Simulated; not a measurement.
# Preparing BaTiO3 (R3m) as a host crystal, part 3 of 4

Aim: the runs on the perfect crystal BaTiO3 (R3m) that a defect calculation needs first.

Plane-wave PAW DFT, PBEsol; relaxation of the host's cell and atoms; PAW set soft_1 (the session's first sound run).

So far: The structure; Host cell relaxation; Defect free supercell relaxed in its symmetry.

### 4. Defect free supercell relaxed from displaced atoms

This step: plane-wave PAW DFT, PBEsol; relaxation of the defect-free supercell from random displacements, a test of the host's stability; PAW set soft_1.

Input file pristine.rattled/input.yaml:

```yaml
crystal:
  lattice:
    - [5.6352018063, 3.2534852469, 4.6171863053]
    - [-5.6352018063, 3.2534852469, 4.6171863053]
    - [0.0, -6.5069705926, 4.6171862357]
  atoms:
    - { symbol: Ba, position: [0.0002253305, 0.0002253305, 0.0002253305] }
    - { symbol: Ti, position: [0.255726656, 0.255726656, 0.255726656] }
    - { symbol: O, position: [0.2442421331, 0.4911142474, 0.2442421331] }
    - { symbol: O, position: [0.2442421331, 0.2442421331, 0.4911142474] }
    - { symbol: O, position: [0.4911142474, 0.2442421331, 0.2442421331] }
    - { symbol: Ba, position: [0.0002253305, 0.0002253305, 0.5002253305] }
    - { symbol: Ti, position: [0.255726656, 0.255726656, 0.755726656] }
    - { symbol: O, position: [0.2442421331, 0.4911142474, 0.7442421331] }
    - { symbol: O, position: [0.2442421331, 0.2442421331, 0.9911142474] }
    - { symbol: O, position: [0.4911142474, 0.2442421331, 0.7442421331] }
    - { symbol: Ba, position: [0.0002253305, 0.5002253305, 0.0002253305] }
    - { symbol: Ti, position: [0.255726656, 0.755726656, 0.255726656] }
    - { symbol: O, position: [0.2442421331, 0.9911142474, 0.2442421331] }
    - { symbol: O, position: [0.2442421331, 0.7442421331, 0.4911142474] }
    - { symbol: O, position: [0.4911142474, 0.7442421331, 0.2442421331] }
    - { symbol: Ba, position: [0.0002253305, 0.5002253305, 0.5002253305] }
    - { symbol: Ti, position: [0.255726656, 0.755726656, 0.755726656] }
    - { symbol: O, position: [0.2442421331, 0.9911142474, 0.7442421331] }
    - { symbol: O, position: [0.2442421331, 0.7442421331, 0.9911142474] }
    - { symbol: O, position: [0.4911142474, 0.7442421331, 0.7442421331] }
    - { symbol: Ba, position: [0.5002253305, 0.0002253305, 0.0002253305] }
    - { symbol: Ti, position: [0.755726656, 0.255726656, 0.255726656] }
    - { symbol: O, position: [0.7442421331, 0.4911142474, 0.2442421331] }
    - { symbol: O, position: [0.7442421331, 0.2442421331, 0.4911142474] }
    - { symbol: O, position: [0.9911142474, 0.2442421331, 0.2442421331] }
    - { symbol: Ba, position: [0.5002253305, 0.0002253305, 0.5002253305] }
    - { symbol: Ti, position: [0.755726656, 0.255726656, 0.755726656] }
    - { symbol: O, position: [0.7442421331, 0.4911142474, 0.7442421331] }
    - { symbol: O, position: [0.7442421331, 0.2442421331, 0.9911142474] }
    - { symbol: O, position: [0.9911142474, 0.2442421331, 0.7442421331] }
    - { symbol: Ba, position: [0.5002253305, 0.5002253305, 0.0002253305] }
    - { symbol: Ti, position: [0.755726656, 0.755726656, 0.255726656] }
    - { symbol: O, position: [0.7442421331, 0.9911142474, 0.2442421331] }
    - { symbol: O, position: [0.7442421331, 0.7442421331, 0.4911142474] }
    - { symbol: O, position: [0.9911142474, 0.7442421331, 0.2442421331] }
    - { symbol: Ba, position: [0.5002253305, 0.5002253305, 0.5002253305] }
    - { symbol: Ti, position: [0.755726656, 0.755726656, 0.755726656] }
    - { symbol: O, position: [0.7442421331, 0.9911142474, 0.7442421331] }
    - { symbol: O, position: [0.7442421331, 0.7442421331, 0.9911142474] }
    - { symbol: O, position: [0.9911142474, 0.7442421331, 0.7442421331] }
basis:
  ecutwfc: 420
  xc_grid: 2
hamiltonian:
  xc: pbesol
  pseudopotentials: { kind: paw, paw: { folder: soft_1 }, xc_functional: pbe }
kpoints:
  mp_grid: { grid: [1, 1, 1] }
scf:
  occupations: { method: fermi_dirac, width: 0.01 }
  max_iter: 100
  lower_state_search: "off"
output:
  forces: true
relax:
  f_tol: 0.015
  max_steps: 120
  random_displacement: { amplitude: 0.06, seed: 5873 }
checkpoint:
  write: "../pristine.rattled.run"
  compress: false
  write_wavefunctions: false
  write_every: 100000
```

Started as:

```
dft run input.yaml --threads 4 --pin off --max-ram 17899MiB --backend cpu --events-out ev --progress --plain --runs-dir out
```

Numbers of over 12 decimals in the logs are rounded to 6 here.

Log:

```text
[...]
Crystal: 40 atoms, lattice volume = 507.910 Å³
Basis set: ecut = 420 eV, 9861 PW (Γ), exchange–correlation on 108×108×108 points (8 copies of the dense FFT grid, shifted against one another)
Bands: 200, of which v1, the nominal top of the filled ones, is band 160 counted from 1 (159 counted from 0)
Symmetry: 1 space group operations
k-points: 1
[...]
SCF iter   1: F=—  HF=-80220.045326 eV  |F-HF|=—  |Δ(HF+E_count)|=         —  Δρ=5.52e-2  dr2=1.63e1  ethr=3.10e-3  ⟨swp⟩=6.0  Hψ=771  notcnv=0  defer=3
[...]
SCF iter   7: F=-80216.496313 eV  HF=-80216.496316 eV  |F-HF|=2.78e-6  |Δ(HF+E_count)|=   3.18e-6  Δρ=3.38e-5  dr2=5.00e-6  ethr=1.76e-9  ⟨swp⟩=2.0  Hψ=647  notcnv=0
SCF 1 converged in 7 iterations: F = -80216.496313 eV  dr2 = 5.00e-6
[...]
relax step   1: F+E_penalty+E_count = -80216.49631300 eV  Δ(F+E_penalty+E_count) = +0.000e0 eV  max|allowed force component| = 3.172e0 eV/Å  Δτ_max = 0.0000 Å  (7 SCF iters, dr2 threshold 5.63e-6 eV, accepted)
[...]
relax step   2: F+E_penalty+E_count = -80217.73437298 eV  Δ(F+E_penalty+E_count) = -1.238e0 eV  max|allowed force component| = 2.043e0 eV/Å  Δτ_max = 0.1945 Å  (6 SCF iters, dr2 threshold 1.00e-4 eV, accepted)
relax step   3: F+E_penalty+E_count = -80218.20699106 eV  Δ(F+E_penalty+E_count) = -4.726e-1 eV  max|allowed force component| = 8.898e-1 eV/Å  Δτ_max = 0.2000 Å  (6 SCF iters, dr2 threshold 1.00e-4 eV, accepted)
relax step   4: F+E_penalty+E_count = -80218.93464780 eV  Δ(F+E_penalty+E_count) = -7.277e-1 eV  max|allowed force component| = 1.719e-1 eV/Å  Δτ_max = 0.1809 Å  (6 SCF iters, dr2 threshold 1.00e-4 eV, accepted)
relax step   5: F+E_penalty+E_count = -80218.94609667 eV  Δ(F+E_penalty+E_count) = -1.145e-2 eV  max|allowed force component| = 6.012e-2 eV/Å  Δτ_max = 0.0210 Å  (6 SCF iters, dr2 threshold 1.85e-6 eV, accepted)
relax step   6: F+E_penalty+E_count = -80218.94795711 eV  Δ(F+E_penalty+E_count) = -1.860e-3 eV  max|allowed force component| = 3.777e-3 eV/Å  Δτ_max = 0.0040 Å  (6 SCF iters, dr2 threshold 2.26e-7 eV, accepted)
[...]
SCF iter   6: F=-80218.947957 eV  HF=-80218.947957 eV  |F-HF|=0.00e0  |Δ(HF+E_count)|=  5.82e-11  Δρ=1.87e-7  dr2=7.48e-11  ethr=1.00e-12  ⟨swp⟩=1.0  Hψ=370  notcnv=0
SCF 7 converged in 6 iterations: F = -80218.947957 eV  dr2 = 7.48e-11
relax step   7: F+E_penalty+E_count = -80218.94795711 eV  Δ(F+E_penalty+E_count) = -6.112e-10 eV  max|allowed force component| = 3.775e-3 eV/Å  Δτ_max = 0.0000 Å  (6 SCF iters, accepted)
SCF converged after 6 iterations
Free energy (F): -80218.947957 eV
[...]
Internal energy: -80218.947957 eV  (E = F + TS)
E sigma→0 (E₀):  -80218.947957 eV
Fermi energy:    11.731628 eV
[...]
--- Forces (eV/Å), atoms counted from 1 ---
  atom   1  Ba    -0.00041117     0.00043675     0.00130892
  atom   2  Ti     0.00320901    -0.00118858     0.00084548
  atom   3  O     -0.00218470     0.00205491     0.00030861
  atom   4  O      0.00033343     0.00138966    -0.00140742
  atom   5  O     -0.00009281     0.00103882    -0.00121501
  atom   6  Ba    -0.00017190    -0.00084994     0.00043002
  atom   7  Ti     0.00104051     0.00034906     0.00052028
  atom   8  O      0.00140434     0.00057500    -0.00062988
  atom   9  O      0.00049190    -0.00115277    -0.00206904
  atom  10  O      0.00120985    -0.00177617    -0.00105364
  atom  11  Ba     0.00118251     0.00035569     0.00097369
  atom  12  Ti    -0.00093800    -0.00128365     0.00189041
  atom  13  O     -0.00127918     0.00263924     0.00137381
  atom  14  O      0.00001876    -0.00213056     0.00055323
  atom  15  O      0.00132490     0.00150314    -0.00033621
  atom  16  Ba    -0.00043225    -0.00144481     0.00126728
  atom  17  Ti    -0.00266043     0.00074098     0.00190669
  atom  18  O      0.00019039     0.00058568    -0.00187288
  atom  19  O     -0.00022694    -0.00129878     0.00127231
  atom  20  O      0.00026590     0.00165770     0.00013292
  atom  21  Ba     0.00037441     0.00030104     0.00097503
  atom  22  Ti     0.00178416    -0.00108625    -0.00377529
  atom  23  O     -0.00146632     0.00034531     0.00167678
  atom  24  O      0.00007398    -0.00144950     0.00088293
  atom  25  O     -0.00000636     0.00093527    -0.00157271
  atom  26  Ba    -0.00138838    -0.00051682     0.00165042
  atom  27  Ti    -0.00022027    -0.00030176     0.00161535
  atom  28  O      0.00129380     0.00049979    -0.00048299
  atom  29  O     -0.00008147    -0.00214395    -0.00316403
  atom  30  O      0.00032907    -0.00123172    -0.00004485
  atom  31  Ba    -0.00090525    -0.00009579    -0.00003425
  atom  32  Ti    -0.00064508     0.00011454    -0.00012396
  atom  33  O     -0.00278647    -0.00000879    -0.00321058
  atom  34  O      0.00104108    -0.00236936    -0.00071112
  atom  35  O      0.00063540     0.00178813     0.00206280
  atom  36  Ba    -0.00083342    -0.00125150     0.00044198
  atom  37  Ti    -0.00272908     0.00151379    -0.00256863
  atom  38  O     -0.00141546     0.00153379     0.00008083
  atom  39  O      0.00135084    -0.00107563     0.00006002
  atom  40  O      0.00332079     0.00231326     0.00204469
  max |Σ_I F_I| component: 1.52e-5 eV/Å
--- Relaxed structure (7 steps of the walk, 7 accepted, 0 SCFs on fresh bases) ---
  F+E_penalty+E_count = -80218.94795711 eV   max|allowed force component| = 3.775e-3 eV/Å
  atoms:
    - { symbol: Ba, position: [0.003717, 0.003672, 0.005004] }
    - { symbol: Ti, position: [0.262735, 0.262730, 0.264107] }
    - { symbol: O, position: [0.238534, 0.488269, 0.239843] }
    - { symbol: O, position: [0.238488, 0.238421, 0.489681] }
    - { symbol: O, position: [0.488309, 0.238368, 0.239839] }
    - { symbol: Ba, position: [0.003726, 0.003646, 0.505035] }
    - { symbol: Ti, position: [0.262752, 0.262766, 0.764058] }
    - { symbol: O, position: [0.238388, 0.488325, 0.739788] }
    - { symbol: O, position: [0.238499, 0.238502, 0.989633] }
    - { symbol: O, position: [0.488322, 0.238557, 0.739764] }
    - { symbol: Ba, position: [0.003674, 0.503653, 0.005017] }
    - { symbol: Ti, position: [0.262749, 0.762695, 0.264039] }
    - { symbol: O, position: [0.238385, 0.988235, 0.239789] }
    - { symbol: O, position: [0.238462, 0.738455, 0.489615] }
    - { symbol: O, position: [0.488322, 0.738501, 0.239823] }
    - { symbol: Ba, position: [0.003697, 0.503699, 0.504996] }
    - { symbol: Ti, position: [0.262773, 0.762670, 0.764081] }
    - { symbol: O, position: [0.238522, 0.988266, 0.739870] }
    - { symbol: O, position: [0.238466, 0.738379, 0.989640] }
    - { symbol: O, position: [0.488309, 0.738373, 0.739824] }
    - { symbol: Ba, position: [0.503700, 0.003707, 0.005027] }
    - { symbol: Ti, position: [0.762804, 0.262735, 0.264103] }
    - { symbol: O, position: [0.738435, 0.488264, 0.239789] }
    - { symbol: O, position: [0.738471, 0.238443, 0.489640] }
    - { symbol: O, position: [0.988380, 0.238506, 0.239857] }
    - { symbol: Ba, position: [0.503708, 0.003644, 0.505014] }
    - { symbol: Ti, position: [0.762762, 0.262738, 0.764055] }
    - { symbol: O, position: [0.738483, 0.488319, 0.739799] }
    - { symbol: O, position: [0.738556, 0.238510, 0.989632] }
    - { symbol: O, position: [0.988318, 0.238446, 0.739736] }
    - { symbol: Ba, position: [0.503719, 0.503640, 0.005041] }
    - { symbol: Ti, position: [0.762761, 0.762752, 0.264058] }
    - { symbol: O, position: [0.738642, 0.988328, 0.239792] }
    - { symbol: O, position: [0.738469, 0.738515, 0.489618] }
    - { symbol: O, position: [0.988292, 0.738315, 0.239785] }
    - { symbol: Ba, position: [0.503736, 0.503677, 0.504988] }
    - { symbol: Ti, position: [0.762737, 0.762716, 0.764126] }
    - { symbol: O, position: [0.738411, 0.988286, 0.739848] }
    - { symbol: O, position: [0.738416, 0.738482, 0.989680] }
    - { symbol: O, position: [0.988260, 0.738478, 0.739833] }
```

Elapsed: 15 s, on 4 threads of Arm Neoverse V1, shared host; peak memory 0.66 GiB.

Step by step:

```
step  energy less that of the first step (eV)  largest force component (eV/Å)
   1                                   0.0000                          3.1717
   2                                  -1.2381                          2.0434
   3                                  -1.7107                          0.8898
   4                                  -2.4383                          0.1719
   5                                  -2.4498                          0.0601
   6                                  -2.4516                          0.0038
   7                                  -2.4516                          0.0038
```

The atoms that moved most (Å, from the sites as typed, ahead of the random displacement, the mean shift of all atoms taken out):

| atom | dx | dy | dz | length |
| --- | --- | --- | --- | --- |
| Ti22 | 0.000 | 0.000 | 0.108 | 0.108 |
| Ti37 | 0.000 | 0.000 | 0.108 | 0.108 |
| Ti7 | 0.000 | 0.000 | 0.108 | 0.108 |
| Ti2 | 0.000 | 0.000 | 0.108 | 0.108 |
| Ti32 | 0.000 | 0.000 | 0.108 | 0.108 |
| Ti27 | 0.000 | 0.000 | 0.108 | 0.108 |
| Ti17 | 0.000 | 0.000 | 0.108 | 0.108 |
| Ti12 | 0.000 | 0.000 | 0.108 | 0.108 |

The relaxed structure:

```xyz
40
Lattice="5.6352 3.2535 4.6172 -5.6352 3.2535 4.6172 0.0000 -6.5070 4.6172" Properties=species:S:1:pos:R:3 pbc="T T T"
Ba    0.0003   -0.0085    0.0572
Ti    0.0000   -0.0089    3.6456
O    -1.4073    0.8040    4.4632
O     0.0004   -1.6347    4.4629
O     1.4085    0.8036    4.4626
Ba    0.0005   -3.2623    2.3659
Ti   -0.0001   -3.2619    5.9542
O    -1.4084   -2.4494    6.7711
O     0.0000   -4.8876    6.7717
O     1.4075   -2.4487    6.7718
Ba   -2.8175    1.6179    2.3656
Ti   -2.8173    1.6182    5.9538
O    -4.2256    2.4305    6.7707
O    -2.8176   -0.0075    6.7713
O    -1.4098    2.4309    6.7718
Ba   -2.8176   -1.6352    4.6744
Ti   -2.8170   -1.6356    8.2626
O    -4.2250   -0.8230    9.0804
O    -2.8171   -3.2614    9.0796
O    -1.4092   -0.8230    9.0797
Ba    2.8176    1.6181    2.3660
Ti    2.8180    1.6181    5.9545
O     1.4098    2.4307    6.7710
O     2.8178   -0.0077    6.7714
O     4.2257    2.4309    6.7722
Ba    2.8180   -1.6354    4.6743
Ti    2.8177   -1.6352    8.2627
O     1.4097   -0.8225    9.0802
O     2.8179   -3.2606    9.0806
O     4.2257   -0.8222    9.0797
Ba    0.0004    3.2446    4.6744
Ti    0.0000    3.2450    8.2628
O    -1.4070    4.0584    9.0809
O    -0.0003    1.6194    9.0802
O     1.4087    4.0572    9.0792
Ba    0.0003   -0.0083    6.9830
Ti    0.0001   -0.0091   10.5714
O    -1.4081    0.8036   11.3885
O    -0.0004   -1.6348   11.3887
O     1.4076    0.8038   11.3886
```

The relaxation ends 61 meV an atom lower than the displaced start, with a largest force component of 0.0038 eV/Å.

### 5. Host on a dense mesh

This step: plane-wave PAW DFT, PBEsol; single point of the defect-free host, a test of the k-point sampling; PAW set soft_1.

System of this step: BaTiO3 (R3m). The structure is trigonal, space group R3m (No. 160). The conventional cell has a = 5.635 Å, b = 5.635 Å, c = 6.926 Å, α = 90.00°, β = 90.00°, γ = 120.00°. Nearest to Ba lie 12 O at 2.76 to 2.89 Å. Nearest to Ti lie 6 O at 1.88 to 2.12 Å. Nearest to O lie 2 Ti at 1.88 to 2.12 Å and 4 Ba at 2.76 to 2.89 Å. Farther neighbours and most contacts between anions are not listed.

Input file dense/input.yaml:

```yaml
crystal:
  lattice:
    - [2.8176009032, 1.6267426234, 2.3085931527]
    - [-2.8176009032, 1.6267426234, 2.3085931527]
    - [0.0, -3.2534852963, 2.3085931178]
  atoms:
    - { symbol: Ba, position: [0.000450661, 0.000450661, 0.000450661] }
    - { symbol: Ti, position: [0.5114533119, 0.5114533119, 0.5114533119] }
    - { symbol: O, position: [0.4884842662, 0.9822284947, 0.4884842662] }
    - { symbol: O, position: [0.4884842662, 0.4884842662, 0.9822284947] }
    - { symbol: O, position: [0.9822284947, 0.4884842662, 0.4884842662] }
basis:
  ecutwfc: 420
  xc_grid: 2
hamiltonian:
  xc: pbesol
  pseudopotentials: { kind: paw, paw: { folder: soft_1 }, xc_functional: pbe }
kpoints:
  mp_grid: { grid: [7, 7, 7] }
scf:
  occupations: { method: fermi_dirac, width: 0.01 }
  max_iter: 100
  lower_state_search: "off"
checkpoint:
  write: "../dense.run"
  compress: false
  write_wavefunctions: false
  write_every: 100000
```

Log:

```text
[...]
Crystal: 5 atoms, lattice volume = 63.489 Å³
Basis set: ecut = 420 eV, 1237 PW (Γ), exchange–correlation on 54×54×54 points (8 copies of the dense FFT grid, shifted against one another)
Bands: 25, of which v1, the nominal top of the filled ones, is band 20 counted from 1 (19 counted from 0)
Symmetry: 6 space group operations
[...]
k-points: 44 of 343 (time reversal used)
[...]
SCF iter   1: F=—  HF=-10028.068818 eV  |F-HF|=—  |Δ(HF+E_count)|=         —  Δρ=5.59e-2  dr2=1.96e0  ethr=3.10e-3  ⟨swp⟩=8.1  Hψ=5691  notcnv=0
[...]
SCF iter   7: F=-10027.643969 eV  HF=-10027.643969 eV  |F-HF|=6.63e-9  |Δ(HF+E_count)|=   4.42e-7  Δρ=9.89e-6  dr2=4.19e-8  ethr=2.50e-10  ⟨swp⟩=2.0  Hψ=3554  notcnv=0
SCF 1 converged in 7 iterations: F = -10027.643969 eV  dr2 = 4.19e-8
[...]
SCF converged after 7 iterations
Free energy (F): -10027.643969 eV
[...]
Internal energy: -10027.643969 eV  (E = F + TS)
E sigma→0 (E₀):  -10027.643969 eV
Fermi energy:    11.351441 eV
[...]
```

The job ended after 2.7 s (4 threads; peak memory 0.42 GiB).

(Continued in part 4 of 4.)

[Logs are printed without paths, hosts, clocks, repeated set-up lines and the standing remarks that a program may print on its own settings, such as how far it seeks lower states.]

[Hosts, paths, dates, database ids (printed as entryN), source tags and the programs' standing remarks are cut or masked in the printed files.]

[Runs of the host that timed out are not shown.]

[For some hosts the program warned that the k-mesh of the response run may be too coarse for force constants and the static dielectric constant; such warnings are not always shown.]
